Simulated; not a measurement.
# LiF (Fm-3m), small polaron or free hole

Question: is an added hole in LiF (Fm-3m) a free carrier or a small polaron? The trial puts it on one F atom. The model is a cell of 128 host atoms; several levels of theory are compared, with their cost.

Program: an electronic-structure code. Level of theory: plane-wave PAW DFT, PBE0; relaxation of all atoms of a supercell at fixed charge in a uniform background. Results are calculated unless marked as measured.

In doubt: the hybrid run may have settled on a false gap or state (step 2), so the values of those runs are not to be relied on.

**1. Set-up**

The cell holds 128 atoms: 64 Li and 64 F. Cell: a = 11.337 Å, b = 11.337 Å, c = 11.337 Å, α = 60.0°, β = 60.0°, γ = 60.0°. It derives from LiF (space group Fm-3m). Nearest the centre at fractional (0.375, 0.625, 0.375): F52 at 0.00 Å, Li53 at 2.15 Å, Li61 at 2.15 Å, Li85 at 2.15 Å, Li91 at 2.15 Å, Li83 at 2.15 Å, Li59 at 2.15 Å, F22 at 2.83 Å. The cell carries charge +1.

The host's dielectric constants go in as inputs: 2.09 for the electrons alone, 9.47 with the ions, computed on the host (DFPT, PBEsol).

The cell's shortest repeat is 11.3 Å.

The centre named in tables marks the trial (one F atom), and distances without another origin count from it. The distances above are those of the displaced start.

**2. Relaxation with the hole, PBE0**

Semilocal functionals spread an added carrier through self-interaction, so the relaxation is made with exact exchange mixed in. The share of exact exchange was chosen, not fitted; 1/ε∞ of the host is 0.48. A carrier doesn't trap itself from the perfect lattice, where equivalent sites compete, so the atoms around the trial site start displaced and the spin starts there. The total moment is locked to that of one carrier.

Input file qp1_M1_trap.hrelax/input.yaml:

```yaml
crystal:
  lattice:
    - [0.0, 8.01628073, 8.01628073]
    - [8.01628073, 0.0, 8.01628073]
    - [8.01628073, 8.01628073, 0.0]
  atoms:
    - { symbol: Li, position: [0.0, 0.0, 0.0] }
    - { symbol: F, position: [0.125, 0.125, 0.125] }
[... 11 atom lines left out ...]
    - { symbol: F, position: [0.125, 0.375, 0.625] }
[... 5 atom lines left out ...]
    - { symbol: F, position: [0.125, 0.625, 0.375] }
[... 1 atom line left out ...]
    - { symbol: F, position: [0.125, 0.625, 0.625] }
[... 3 atom lines left out ...]
    - { symbol: F, position: [0.125, 0.875, 0.125] }
[... 1 atom line left out ...]
    - { symbol: F, position: [0.125, 0.875, 0.375] }
    - { symbol: Li, position: [0.0, 0.75, 0.5] }
    - { symbol: F, position: [0.125, 0.875, 0.625] }
[... 4 atom lines left out ...]
    - { symbol: Li, position: [0.25, 0.0, 0.25] }
[... 8 atom lines left out ...]
    - { symbol: F, position: [0.375, 0.375, 0.375] }
    - { symbol: Li, position: [0.25, 0.25, 0.5] }
    - { symbol: F, position: [0.375, 0.375, 0.625] }
    - { symbol: Li, position: [0.25, 0.25, 0.75] }
[... 2 atom lines left out ...]
    - { symbol: F, position: [0.375, 0.625, 0.125] }
    - { symbol: Li, position: [0.25, 0.5, 0.25] }
    - { symbol: F, position: [0.375, 0.625, 0.375], spin: 1.0 }
    - { symbol: Li, position: [0.240644, 0.490644, 0.509356] }
    - { symbol: F, position: [0.375, 0.625, 0.625] }
    - { symbol: Li, position: [0.25, 0.5, 0.75] }
[... 2 atom lines left out ...]
    - { symbol: F, position: [0.375, 0.875, 0.125] }
    - { symbol: Li, position: [0.240644, 0.759356, 0.240644] }
    - { symbol: F, position: [0.375, 0.875, 0.375] }
    - { symbol: Li, position: [0.240644, 0.759356, 0.509356] }
[... 1 atom line left out ...]
    - { symbol: Li, position: [0.25, 0.75, 0.75] }
[... 1 atom line left out ...]
    - { symbol: Li, position: [0.5, 0.0, 0.0] }
[... 1 atom line left out ...]
    - { symbol: Li, position: [0.5, 0.0, 0.25] }
[... 6 atom lines left out ...]
    - { symbol: F, position: [0.625, 0.375, 0.125] }
    - { symbol: Li, position: [0.5, 0.25, 0.25] }
    - { symbol: F, position: [0.625, 0.375, 0.375] }
    - { symbol: Li, position: [0.5, 0.25, 0.5] }
    - { symbol: F, position: [0.625, 0.375, 0.625] }
    - { symbol: Li, position: [0.5, 0.25, 0.75] }
[... 2 atom lines left out ...]
    - { symbol: F, position: [0.625, 0.625, 0.125] }
    - { symbol: Li, position: [0.509356, 0.490644, 0.240644] }
    - { symbol: F, position: [0.625, 0.625, 0.375] }
    - { symbol: Li, position: [0.509356, 0.490644, 0.509356] }
[... 1 atom line left out ...]
    - { symbol: Li, position: [0.5, 0.5, 0.75] }
[... 1 atom line left out ...]
    - { symbol: Li, position: [0.5, 0.75, 0.0] }
    - { symbol: F, position: [0.625, 0.875, 0.125] }
    - { symbol: Li, position: [0.509356, 0.759356, 0.240644] }
[... 1 atom line left out ...]
    - { symbol: Li, position: [0.5, 0.75, 0.5] }
[... 13 atom lines left out ...]
    - { symbol: Li, position: [0.75, 0.25, 0.25] }
[... 1 atom line left out ...]
    - { symbol: Li, position: [0.75, 0.25, 0.5] }
[... 3 atom lines left out ...]
    - { symbol: Li, position: [0.75, 0.5, 0.0] }
[... 1 atom line left out ...]
    - { symbol: Li, position: [0.75, 0.5, 0.25] }
[... 1 atom line left out ...]
    - { symbol: Li, position: [0.75, 0.5, 0.5] }
[... 10 atom lines left out ...]
    - { symbol: F, position: [0.875, 0.875, 0.875] }
  host:
    repeats: [4, 4, 4]
    atoms:
      - { symbol: Li, position: [0.0, 0.0, 0.0] }
      - { symbol: F, position: [0.5, 0.5, 0.5] }
total_charge: 1
basis:
  ecutwfc: 420
  xc_grid: 2
hamiltonian:
  xc: pbe0
kpoints:
  mp_grid: { grid: [1, 1, 1] }
magnetization:
  spin_polarized: true
  initial_magnetization: 1
  spin_locking: { lock_magnetization: hard }
scf:
  occupations: { method: fixed }
  max_iter: 100
output:
  forces: true
  charged_corrections:
    epsilon: 2.09
    static_epsilon: 9.47
    defect_position: [0.375, 0.625, 0.375]
relax:
  f_tol: 0.03
  max_steps: 45
  random_displacement: { amplitude: 0.02, seed: 2598 }
checkpoint:
  write: "../qp1_M1_trap.hrelax.run"
  compress: false
  write_wavefunctions: true
  write_every: 100000
```

Launch:

```console
> dft run input.yaml --threads 32 --pin off --max-ram 131891MiB --backend cuda --events-out ev --progress --plain --runs-dir out
```

Numbers of over 12 decimals in the logs are rounded to 6 here.

Log:

```text
[... repeated set-up lines and file paths are left out, and long positions are rounded to six places ...]
Engine: dft, aarch64-unknown-linux-gnu
Pseudopotentials: kind: paw
Pseudopotential: Li, paw, valence charge 3, recommended cutoff 420 eV (normal), Li.paw
Pseudopotential: F, paw, valence charge 7, recommended cutoff 420 eV (normal), F.paw
Functional definition: PBE0
  parameter a = 0.25
  parameter kappa = 0.804
  parameter beta = 0.066725
  exchange = (1 - a)*pbe_x(kappa = kappa, mu = beta*pi^2/3) + a*exact_x
  correlation = pbe_c(beta = beta)
davidson cushion auto → on  (no smearing: the cushion is to keep the highest requested band from converging to the state above it; pin scf.eigensolver.cushion to override)
[...]
Crystal: 128 atoms, lattice volume = 1030.265 Å³
Basis set: ecut = 420 eV, 20107 PW (Γ), exchange–correlation on 160×160×160 points (8 copies of the dense FFT grid, shifted against one another)
Bands: 448, of which v1, the nominal top of the filled ones, is band 320 counted from 1 (319 counted from 0)
Symmetry: 1 space group operations
k-points: 1
Non-local potential: Li, projectors of the file, l = 0: 3, l = 1: 2, l = 2: 1
Non-local potential: F, projectors of the file, l = 0: 2, l = 1: 2, l = 2: 1
PAW form: soft (Blöchl's): semilocal exchange-correlation on the pseudo side does not see the compensation charge
PAW frozen core: F, regenerated for the run's functional, and the local potential with it (the file was generated under x = pbe(κ = 0.804, μ = 0.219515), c = pbe(β = 0.066725))
PAW one-centre angular grid: Li, 110 points (default); XC on 64 Gauss nodes
PAW one-centre angular grid: F, 110 points (default); XC on 64 Gauss nodes
Initial density: superposition of atomic densities (chi_scale 0.1, normalization cell, long waves kept (reshape's long-wave potential 0.08 eV rms))
Starting moments: Σ|m| = 1 μB on 1 of 128 sites
Initial wavefunctions: pseudopotential atomic-orbital guess
[...]
Functional: x = pbe(κ = 0.804, μ = 0.219515), c = pbe(β = 0.066725), warm-up for x = 0.75 pbe(κ = 0.804, μ = 0.219515) + 0.25 exact, c = pbe(β = 0.066725)
iter 1 solved again at ethr=4.07e-3 eV; its pass at ethr=1.00e-1 eV (dr2=2.60e1 eV) is discarded
SCF iter   1: F=—  HF=-65035.443621 eV  |Δ(HF+E_count)|=         —  Δρ=3.41e-2 (↑3.07e-2 ↓3.41e-2)  dr2=2.65e1  dr2_m=5.84e-1  M=1.000 μB ∫|m|=1.074 μB  Hψ=5340
preconditioner: auto → none  [insulator: Δε(μ)=0.027 eV  Ē_g=19.596 eV  n_scr=282 (ndim 8)  ℏωp=26.2 eV  f_vac=0.000]
SCF iter   2: F=—  HF=-65034.973388 eV  |Δ(HF+E_count)|=   4.70e-1  Δρ=2.94e-2 (↑1.98e-2 ↓2.94e-2)  dr2=1.28e1  dr2_m=1.14e0  M=1.000 μB ∫|m|=1.135 μB  Hψ=2172
[...]
SCF iter  37: F=-65035.048121 eV  HF=-65035.048121 eV  |Δ(HF+E_count)|=   8.05e-9  Δρ=1.97e-6 (↑2.60e-7 ↓1.97e-6)  dr2=1.76e-8  dr2_m=9.83e-9  M=1.000 μB ∫|m|=1.085 μB sched 2.77e-12)  Hψ=3990
SCF 1 converged in 37 iterations: F = -65035.048121 eV  dr2 = 1.76e-8
  greatest PAW one-centre occupation: 1.000 electrons in one spin orbital (limit 2), on the Li atom at site 58 (counted from 0), in its partial waves of l = 0
the semilocal start has a gap of 0.005 eV: under exact exchange another state, often on complex orbitals, can lie lower than the one that it leads to. A single point with scf.lower_state_search: full and scf.eigensolver.gamma_real: false can look for it
[...]
Starting moments: Σ|m| = 1 μB on 1 of 128 sites; this step starts from the density that it was given
[...]
Exchange kernel: α = 0.2500, full range, Wigner–Seitz truncation, v(0) = 3536.2636 eV·Å³, q-mesh 1×1×1, nearest image of the exchange supercell L = 11.34 Å, pair-density grid 45×45×45, without the augmentation charges, whose exchange is taken in its separable [...]
Frozen-core exchange: fock
[...]
SCF 2 stopped early in 10 iterations: F = -65039.841732 eV  dr2 = 3.82e-5
  Residual-converged pass: ⟨swp⟩=3.0  Hψ=2205  notcnv=0  max |occ|·‖R‖ = 3.4e-6 eV (tolerance 6.7e-6 eV)  dr2=3.83e-5  dr2_m=6.95e-6  dr2_onsite=2.69e-6  max |Δocc| = 0.0e0
[...]
hybrid outer 1: dexx = +5.033e-1 eV, tail = 5.99e-4 eV
[...]
hybrid outer 1: dexx = +8.584e-1 eV, tail = 2.36e-3 eV
[...]
hybrid outer 4: dexx = +5.285e-5 eV, tail = inf eV, Δε = 1.08e-3 eV (about 6.52e-4 eV left of the loop's levels), ΔF = 9.01e-4 eV/Å (tail inf)
[...]
SCF 13 converged in 14 iterations: F = -65039.494718 eV  dr2 = 5.27e-8
[...]
hybrid outer 2: dexx = +1.722e-2 eV, tail = 5.21e-3 eV, Δε = 3.52e-1 eV (about 8.63e-2 eV left of the loop's levels), ΔF = 1.19e0 eV/Å (tail 8.20e-1)
[...]
hybrid outer 1: dexx = +4.955e-1 eV, tail = 1.82e-3 eV
[...]
SCF 23 converged in 3 iterations: F = -65040.159625 eV  dr2 = 4.18e-10
[...]
hybrid outer 3: dexx = +6.596e-6 eV, tail = 1.29e-7 eV, Δε = 6.12e-4 eV (about 2.34e-4 eV left of the loop's levels), ΔF = 1.06e-2 eV/Å (tail 3.22e-2)
[...]
SCF 30 converged in 4 iterations: F = -65040.217854 eV  dr2 = 4.45e-8
[...]
SCF 33 converged in 2 iterations: F = -65040.405693 eV  dr2 = 1.86e-7
[...]
SCF 36 converged in 2 iterations: F = -65040.228976 eV  dr2 = 2.76e-7
[...]
SCF 39 converged in 4 iterations: F = -65040.455184 eV  dr2 = 4.44e-10
[...]
SCF 42 converged in 4 iterations: F = -65040.332277 eV  dr2 = 7.68e-10
[...]
SCF 45 converged in 3 iterations: F = -65040.459949 eV  dr2 = 9.34e-10
[...]
SCF 47 converged in 7 iterations: F = -65040.460830 eV  dr2 = 3.57e-10
[...]
hybrid outer 2: dexx = +1.288e-6 eV, tail = 2.26e-8 eV, Δε = 1.69e-3 eV (about 3.41e-5 eV left of the loop's levels), ΔF = 4.63e-2 eV/Å (tail 8.67e-3)
[...]
SCF iter   1: F=—  HF=-65040.460830 eV  |Δ(HF+E_count)|=         —  Δρ=5.04e-7 (↑4.23e-7 ↓5.04e-7)  dr2=3.96e-9  dr2_m=1.76e-10  M=1.000 μB ∫|m|=1.123 μB  Hψ=2191
[...]
SCF iter   2: F=-65040.460830 eV  HF=-65040.460830 eV  |Δ(HF+E_count)|=  7.71e-10  Δρ=3.06e-7 (↑2.95e-7 ↓3.06e-7)  dr2=1.37e-9  dr2_m=4.54e-11  M=1.000 μB ∫|m|=1.123 μB sched 1.00e-12)  Hψ=2031
SCF 48 converged in 2 iterations: F = -65040.460830 eV  dr2 = 1.37e-9
[...]
hybrid outer 3: dexx = +6.121e-10 eV, tail = 3.17e-9 eV, Δε = 9.91e-6 eV (about 4.66e-6 eV left of the loop's levels), ΔF = 1.34e-3 eV/Å (tail 1.23e-3)
[...]
relax step  13: F+E_penalty+E_count = -65040.46083011 eV  Δ(F+E_penalty+E_count) = -8.810e-4 eV  max|allowed force component| = 6.067e-3 eV/Å  Δτ_max = 0.0076 Å  (15 SCF iters, accepted)
hybrid SCF converged: 3 outer / 15 inner (+0 warm-up), last move |dexx| = 6.12e-10 eV, tail = 3.17e-9 eV
Magnetization: 1.0000 μB (320.0000 up, 319.0000 down)
Absolute magnetization: 1.1258 μB (∫|ρ↑−ρ↓|, with the PAW one-centre terms)
Spin contamination: 0.0057 ħ² per cell (⟨S²⟩ above its minimum at these occupations)
Per-site moments (μB) at R_I (Å): [(-1.6559192836687436e-6, 0.816543), (-8.415761805023352e-7, 0.823931), (-7.187544308603003e-6, 0.818955), [... 6 left out ...]
Free energy (F): -65040.460830 eV
Harris-Foulkes:  -65040.460830 eV  (|F-HF|=8.59e-10)
Internal energy: -65040.460830 eV  (E = F + TS)
E sigma→0 (E₀):  -65040.460830 eV
Fermi energy:    -1.005787 (↑ -1.006939, ↓ -1.005787) eV
--- Per-component energies (eV) ---
  E_band       = -9335.277580
  E_kinetic    = 14872.787516
  E_local      = -40941.525040  (includes V_loc(G=0)·N_el)
  E_nonlocal   = 2502.940129
  E_hartree    = 14395.061007
  E_xc         = -4533.509697
  E_vxc        = -5815.305937  (∫ρ·V_xc dr)
  E_exx        = -2722.940248  (= α·E_x^exact, valence–valence)
  E_paw        = -12838.396182  (= ΣΔE_a)
  E_vpaw       = -3298.552019  (= ΣTr[D̂ρ^β])
  E_aug_tail   = 0.136295  (compensation charges beyond the density's cutoff)
  E_ewald      = -35773.182846
  E_core_change = -1.831765  (= ΣΔE_core)
  E_smearing   = -0.000000  (= −TS)
  E_closure    = 0.000000  (closes the sum)
  E_deformation_potential = 15.793113  (in the stress; not in F)
  Σ components = -65040.460830   (vs F -65040.460830, Δ=-7.28e-12)
--- Forces (eV/Å), atoms counted from 1 ---
  atom   1  Li     0.00069969     0.00259249     0.00075899
  atom   2  F      0.00096344     0.00100147    -0.00093344
  [... 4 atoms left out ...]
  [... 122 more lines of this table ...]
  max |Σ_I F_I| component: 1.95e-5 eV/Å
--- Charged-cell corrections in eV (Makov–Payne, q = +1.000 e, ε = 9.470) ---
  F (periodic)     = -65040.460830  (uncorrected; the corrections below are reported, never added to it)
  E_corr1          = +0.217418  (monopole, q²α_M/2εL)
  F Makov-Payne    = -65040.243412  (F + E_corr1; no measured alignment; for a localised charge, not one spread in a band: unchecked)
  no potential alignment in this run, which stands beside a crystal: run the host's input off dft write-host-input, and read the two finished runs by dft place-levels (neither reads a slab, a wire or a sheet, whose cell leaves a vacuum)
--- Band table (eV) ---
  k-point 0 ↑: bands = ["-44.0567", "-44.0523", "-44.0509", "-44.0474", "-44.0385", "-44.0333", "-43.9929", "-43.9914", "-43.9795", [... rest cut ...]
  k-point 0 ↓: bands = ["-44.0579", "-44.0529", "-44.0520", "-44.0480", "-44.0420", "-44.0374", "-43.9937", "-43.9923", "-43.9803", [... rest cut ...]
  guard bands above this table: 41 of the run's 448 bands. The solve was not asked for them (output.publish_guard_bands: true or output.eigenvalues: true publishes all)
--- Relaxed structure (13 steps of the walk, 10 accepted, 0 SCFs on fresh bases) ---
  F+E_penalty+E_count = -65040.46083011 eV   max|allowed force component| = 6.067e-3 eV/Å
  atoms:
    - { symbol: Li, position: [-0.000256, 0.002662, -0.002715] }
    - { symbol: F, position: [0.124567, 0.125954, 0.124770] }
    [... 4 atoms left out ...]
  [... 122 more lines of this table ...]
```

It took 1.9 min on 1 × NVIDIA GB200 with 32 threads of Arm Neoverse V2, shared host; peak memory 2.1 GiB; 6.2 min of CPU time.

Step by step:

```
step  energy less that of the first step (eV)  largest force component (eV/Å)
   1                                   0.0000                          0.3197
   2                                  -0.1432                          0.2497
   3                                   0.3513                          0.5752
   4                                  -0.2967                          0.1013
   5                                  -0.3136                          0.0853
   6                                  -0.3331                          0.1687
   7                                  -0.3718                          0.2832
   8                                  -0.5597                          0.2639
   9                                  -0.3829                          1.6511
  10                                  -0.6091                          0.0856
  11                                  -0.4862                          0.4509
  12                                  -0.6139                          0.0457
  13                                  -0.6148                          0.0061
```

Relaxation steps 3, 9, 11 were tried and not accepted.

The atoms that moved most (Å, from the sites as typed, ahead of the random displacement):

```
atom      dx      dy      dz  length
 F20   0.000   0.300   0.300   0.424
 F52   0.000  -0.298  -0.298   0.421
Li53   0.001   0.190  -0.040   0.194
Li59   0.000  -0.040   0.190   0.194
Li27   0.000  -0.165   0.022   0.167
Li21   0.000   0.022  -0.165   0.167
Li51  -0.113   0.026   0.026   0.119
Li29   0.113   0.026   0.026   0.119
```

The moves above count from the input, in which the atoms at the trial site were already displaced.

Neighbours of the ideal centre at the end:

```
atom  distance (Å)
 F52         0.422
Li61         2.117
Li83         2.117
Li91         2.168
Li85         2.169
Li59         2.202
Li53         2.203
 F20         2.411
```

Among the atoms that came to bonding distance: F20–F52 1.99 Å (from 2.83).

Largest moments: 0.47 μB on F20, 0.47 μB on F52 and 0.00 μB on F116. The sizes of the moments in the atoms' spheres add to about 1.0 μB, shared by 2.2 atoms in effect, 98 % of it within 3.2 Å of the largest: the carrier is localised at or next to the trial site.

**3. The states that it is compared with**

Its energy has a meaning only beside the cell without the carrier and the carrier left in the undistorted cell, under the same functional.

Times on 1 × NVIDIA GB200 with 32 threads of Arm Neoverse V2, shared host:

```
charge        start                          kind  largest moment on one atom (μB)   time
     0  ideal sites                    relaxation                                -  5.4 s
    +1  ideal sites  single point, state in doubt                             0.02   11 s
```

Distances from F20, which holds the largest moment, without and with the hole:

```
atom  without (Å)  with (Å)  change (Å)
Li59         2.00      1.96       -0.04
Li53         2.00      1.96       -0.04
 F52         2.83      1.99       -0.84
Li51         2.00      2.15        0.15
Li27         2.00      2.48        0.48
Li21         2.00      2.48        0.48
Li29         2.00      2.15        0.15
```

The hole binds F20 and F52 into a pair, 2.83 Å apart without it and 1.99 Å with it.

(Part 1 of 2 ends here.)

[Logs are printed without paths, hosts, clocks, repeated set-up lines and the standing remarks that a program may print on its own settings, such as how far it seeks lower states.]

[Hosts, paths, dates, database ids (printed as entryN), source tags and the programs' standing remarks are cut or masked in the printed files.]

[For some hosts the program warned that the k-mesh of the response run may be too coarse for force constants and the static dielectric constant; such warnings are not shown here.]
